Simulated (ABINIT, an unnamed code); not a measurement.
## SnS2 (Berndtite-2T): G0W0 with ABINIT, start to end

How does a plane-wave GW calculation on SnS2 (Berndtite-2T) run from the first input to the gap?

Program: ABINIT 10.8.3. Level of theory: PBEsol and many-body steps on it, plane waves. Results are calculated unless marked as measured.

The database entry behind the starting cell differs from later determinations by our own check (c about 0.5 % short), so it need not match the best structure at ambient conditions.

## Step 1: Set-up

It takes space group P-3m1 (No. 164, trigonal). The conventional cell has a = 3.639 Å, b = 3.639 Å, c = 5.868 Å, α = 90.00°, β = 90.00°, γ = 120.00°. Nearest to Sn lie 6 S at 2.56 Å. S has 3 Sn at 2.56 Å nearest. Farther neighbours and most contacts between anions are not listed.

The cell and positions come from the Crystallography Open Database and are kept as given unless a step says otherwise.

## Step 2: Ground state

This step: ABINIT 10.8.3; DFT, PBEsol, plane waves, norm-conserving pseudopotentials.

The ground-state density comes first.

Input file run.abi:

```
acell 3*1.0 Angstrom
rprim 
  3.639000000016 -0.000000000004 0.000000000000
  -1.819500000005 3.151466444388 0.000000000000
  0.000000000000 0.000000000000 5.868000000000
ntypat 2
znucl 50 16
natom 3
typat 1 2 2
xred 
  0.000000000000 0.000000000000 0.000000000000
  0.333333333333 0.666666666667 0.250000000000
  0.666666666667 0.333333333333 0.750000000000
pp_dirpath "pseudos"
pseudos "Sn.upf, S.upf"
ecut 38
ngkpt 6 6 4
nshiftk 1
shiftk 0 0 0
kptopt 1
chksymbreak 0
nband 22
occopt 1
tolvrs 1e-10
nstep 60
prtwf 0
optforces 0
optstress 0
indata_prefix "in"
outdata_prefix "out"
tmpdata_prefix "tmp"
```

Command:

```sh
> OMP_NUM_THREADS=1 mpirun -n 4 abinit run.abi > log
```

Numbers of over 12 decimals in the logs are rounded to 6 here.

Output:

```text
.Version 10.8.3 of ABINIT. v10.8.2 released Aug 2026.

 Symmetries : space group P-3 m 1 (#164); Bravais hP (primitive hexag.)
================================================================================
 Values of the parameters that define the memory need of the present run
     intxc =       0    ionmov =       0      iscf =       7    lmnmax =       6
     lnmax =       6     mgfft =      64  mpssoang =       3    mqgrid =    3078
     natom =       3  nloc_mem =       1    nspden =       1   nspinor =       1
    nsppol =       1      nsym =      12    n1xccc =    2501    ntypat =       2
    occopt =       1   xclevel =       2
-    mband =          22        mffmem =           1         mkmem =           6
       mpw =        5137          nfft =      102400          nkpt =          24
================================================================================
  Rough estimation (10% accuracy) of disk space for files :
================================================================================

--------------------------------------------------------------------------------
------------- Echo of variables that govern the present computation ------------
--------------------------------------------------------------------------------
 -outvars: echo values of preprocessed input variables --------
            acell      1.8897261259E+00  1.8897261259E+00  1.8897261259E+00 Bohr

      chksymbreak           0
             ecut      3.80000000E+01 Hartree
-          fftalg         312

              ixc     -116133
              kpt      0.00000000E+00  0.00000000E+00  0.00000000E+00
                       1.66666667E-01  0.00000000E+00  0.00000000E+00
                       3.33333333E-01  0.00000000E+00  0.00000000E+00
                       5.00000000E-01  0.00000000E+00  0.00000000E+00
                       1.66666667E-01  1.66666667E-01  0.00000000E+00
                       3.33333333E-01  1.66666667E-01  0.00000000E+00
                       3.33333333E-01  3.33333333E-01  0.00000000E+00
                       0.00000000E+00  0.00000000E+00  2.50000000E-01
                       1.66666667E-01  0.00000000E+00  2.50000000E-01
   [... 13 further rows ...]
                       3.33333333E-01  1.66666667E-01  5.00000000E-01
                       3.33333333E-01  3.33333333E-01  5.00000000E-01
         kptrlatt        6    0    0      0    6    0      0    0    4
          kptrlen      4.12602802E+01
P           mkmem           6
            natom           3
            nband          22
            ngfft          40      40      64
             nkpt          24
            nstep          60
             nsym          12
           ntypat           2
              occ      2.000000  2.000000  2.000000  2.000000  2.000000  2.000000
                       2.000000  2.000000  2.000000  2.000000  2.000000  2.000000
                       2.000000  2.000000  2.000000  2.000000  2.000000  0.000000
                       0.000000  0.000000  0.000000  0.000000
        optforces           0
        optstress           0
            prtwf           0
            rprim      3.6390000000E+00 -4.0000000000E-12  0.0000000000E+00
[...]
spgroup         164

           tolvrs      1.00000000E-10

             xred      0.0000000000E+00  0.0000000000E+00  0.0000000000E+00
[...]
znucl       50.00000   16.00000

================================================================================

 chkinp: Checking input parameters for consistency.

================================================================================
== DATASET  1 ==================================================================
-   mpi_nproc: 4, omp_nthreads: 1 (-1 if OMP is not activated)

--- !DatasetInfo
iteration_state: {dtset: 1, }
dimensions: {natom: 3, nkpt: 24, mband: 22, nsppol: 1, nspinor: 1, nspden: 1, mpw: 5137, }
cutoff_energies: {ecut:  38.0, pawecutdg:  -1.0, }
electrons: {nelect:   3.40000000E+01, charge:   0.00000000E+00, occopt:   1.00000000E+00, tsmear:   1.00000000E-02, }

 Real(R)+Recip(G) space primitive vectors, cartesian coordinates (Bohr,Bohr^-1):
 R(1)=  6.8767134  0.0000000  0.0000000  G(1)=  0.1454183  0.0839573  0.0000000
 R(2)= -3.4383567  5.9554085  0.0000000  G(2)=  0.0000000  0.1679146  0.0000000
 R(3)=  0.0000000  0.0000000 11.0889129  G(3)=  0.0000000  0.0000000  0.0901802
 Unit cell volume ucvol=  4.5413131E+02 bohr^3
 Angles (23,13,12)=  9.00000000E+01  9.00000000E+01  1.20000000E+02 degrees

 getcut: wavevector=  0.0000  0.0000  0.0000  ngfft=  40  40  64
         ecut(hartree)=     38.000   => boxcut(ratio)=   2.07986

--- Pseudopotential description ------------------------------------------------
- Sn Generated using ONCVPSP code by D. R. Hamann
- 50.00000  22.00000  180301                  znucl, zion, pspdat
12 -116133 2 -1 1628                          pspcod,pspxc,lmax,lloc,mmax
     nproj     2     2     2
  pspatm : epsatm=   27.40034533
         --- l  ekb(1:nproj) -->
[...]
pspatm: atomic psp has been read  and splines computed

- S Generated using ONCVPSP code by D. R. Hamann
- 16.00000   6.00000  180301                  znucl, zion, pspdat
12 -116133 2 -1 1146                          pspcod,pspxc,lmax,lloc,mmax
     nproj     2     2     2
  pspatm : epsatm=    8.71840686
         --- l  ekb(1:nproj) -->
[...]
pspatm: atomic psp has been read  and splines computed

   1.52446341E+03                                ecore*ucvol(ha*bohr**3)
--------------------------------------------------------------------------------

_setup2: Arith. and geom. avg. npw (full set) are    5081.979    5081.955

================================================================================

--- !BeginCycle
iteration_state: {dtset: 1, }
solver: {iscf: 7, nstep: 60, nline: 4, wfoptalg: 0, }
tolerances: {tolvrs: 1.00E-10, }

     iter   Etot(hartree)      deltaE(h)  residm     vres2
 ETOT  1  -242.99300427346    -2.430E+02 2.966E-01 2.965E+02
 ETOT  2  -243.49229546556    -4.993E-01 3.175E-02 6.760E+01
 ETOT  3  -243.49943775646    -7.142E-03 1.939E-03 7.872E-01
 ETOT  4  -243.49949274964    -5.499E-05 7.988E-03 4.063E-02
 ETOT  5  -243.49949490151    -2.152E-06 3.737E-03 1.373E-02
 ETOT  6  -243.49949764127    -2.740E-06 8.506E-04 2.211E-03
 ETOT  7  -243.49949776705    -1.258E-07 9.060E-04 3.330E-05
 ETOT  8  -243.49949776842    -1.368E-09 1.230E-04 1.542E-05
 ETOT  9  -243.49949776938    -9.533E-10 1.560E-04 5.677E-08
 ETOT 10  -243.49949776938    -6.054E-12 5.612E-05 2.029E-09
 ETOT 11  -243.49949776938     2.501E-12 2.887E-05 6.142E-11

 At SCF step   11       vres2   =  6.14E-11 < tolvrs=  1.00E-10 =>converged.

--- !ResultsGS
iteration_state: {dtset: 1, }
comment   : Summary of ground state results
lattice_vectors:
- [  6.8767134,  -0.0000000,   0.0000000, ]
- [ -3.4383567,   5.9554085,   0.0000000, ]
- [  0.0000000,   0.0000000,  11.0889129, ]
lattice_lengths: [   6.87671,    6.87671,   11.08891, ]
lattice_angles: [ 90.000,  90.000, 120.000, ] # degrees, (23, 13, 12)
lattice_volume:   4.5413131E+02
convergence: {deltae:  2.501E-12, res2:  6.142E-11, residm:  2.887E-05, diffor:  0.000E+00, }
etotal    :  -2.43499498E+02
entropy   :   0.00000000E+00
fermie    :   1.77283195E-01
cartesian_stress_tensor: null
pressure_GPa: null
xred      :
- [  0.0000E+00,   0.0000E+00,   0.0000E+00, Sn]
- [  3.3333E-01,   6.6667E-01,   2.5000E-01,  S]
- [  6.6667E-01,   3.3333E-01,   7.5000E-01,  S]
cartesian_forces: null
force_length_stats: {min: null, max: null, mean: null, }

 Integrated electronic density in atomic spheres:
 ------------------------------------------------
 Atom  Sphere_radius  Integrated_density
[...]
2        2.00000          3.85842243
    3        2.00000          3.85842243
================================================================================

 ----iterations are completed or convergence reached----

 Mean square residual over all n,k,spin=   15.553E-08; max=  28.870E-06
 reduced coordinates (array xred) for    3 atoms
       0.000000000000      0.000000000000      0.000000000000
       0.333333333333      0.666666666667      0.250000000000
       0.666666666667      0.333333333333      0.750000000000
 rms dE/dt=  0.0000E+00; max dE/dt=  0.0000E+00; dE/dt below (all hartree)
    1       0.000000000000      0.000000000000      0.000000000000
    2       0.000000000000      0.000000000000      0.000000000000
    3       0.000000000000      0.000000000000      0.000000000000

 cartesian coordinates (angstrom) at end:
    1      0.000000     0.000000     0.000000
    2      2e-12     2.100978     1.467000
    3      1.819500     1.050489     4.401000
 length scales=  1.889726125908  1.889726125908  1.889726125908 bohr
              =  1.000000000000  1.000000000000  1.000000000000 angstroms
 prteigrs : about to open file out_EIG
 Fermi (or HOMO) energy (hartree) =   0.17728   Average Vxc (hartree)=  -0.37040
 Eigenvalues (hartree) for nkpt=  24  k points:
 kpt#   1, nband= 22, wtk=  0.00694, kpt=  0.0000  0.0000  0.0000 (reduced coord)
  -4.55578   -2.93223   -2.93223   -2.93204   -0.59191   -0.59191   -0.59014   -0.58910
  -0.58910   -0.33419   -0.25602   -0.03360    0.15271    0.15271    0.16299    0.16299
   0.17728    0.24561    0.30618    0.37350    0.37350    0.50022
 prteigrs : prtvol=0 or 1, do not print more k-points.

--- !EnergyTerms
iteration_state     : {dtset: 1, }
comment             : Components of total free energy in Hartree
kinetic             :  8.48273036486238E+01
hartree             :  1.00311206924564E+02
xc                  : -3.31496082023189E+01
Ewald energy        : -1.11605022302957E+02
psp_core            :  3.35687797161655E+00
local_psp           : -2.83960461503377E+02
non_local_psp       : -3.27979430553046E+00
total_energy        : -2.43499497769379E+02
total_energy_eV     : -6.62595888450495E+03
band_energy         : -3.27282944300811E+01

== END DATASET(S) ==============================================================
================================================================================

 -outvars: echo values of variables after computation  --------
           etotal     -2.4349949777E+02
            nband          22
             nkpt          24
          spgroup         164
 [... the other variables as echoed above ...]

 Calculation completed.
```

It took 28 s on 4 MPI ranks of Arm Neoverse V1, shared host; peak memory 0.37 GiB; 1.9 min of CPU time.

Numbers from this step:

```
total energy               : -6625.9589 eV
gap                        : 1.366 eV
k of the valence top       : 0, 0, 0
k of the conduction bottom : 0.5, 0, 0.25
least direct gap           : 1.859 eV
```

The gap is indirect, with the least direct gap 0.49 eV higher.

(Continued in part 2 of 3.)

[Paths, hosts, dates, memory and timing lines, banners, echoed tables and standing remarks are left out of the program output.]

[Logs are printed without paths, hosts, clocks, repeated set-up lines and the standing remarks that a program may print on its own settings, such as how far it seeks lower states.]

[Runs of the session that timed out or met a known fault of the program may be left out.]

[Hosts, paths, dates, database ids (printed as entryN), source tags and the programs' standing remarks are cut or masked in the printed files.]

[G0W0 gaps are taken among the corrected bands and points alone; a level outside them can change the order at an edge.]

[Where the unnamed code stands beside ABINIT at settings called matched, ABINIT's density can come from a denser mesh and the files from another edition; pairs whose starting gaps differed by over 0.03 eV were left out, so agreement reads better than it is.]
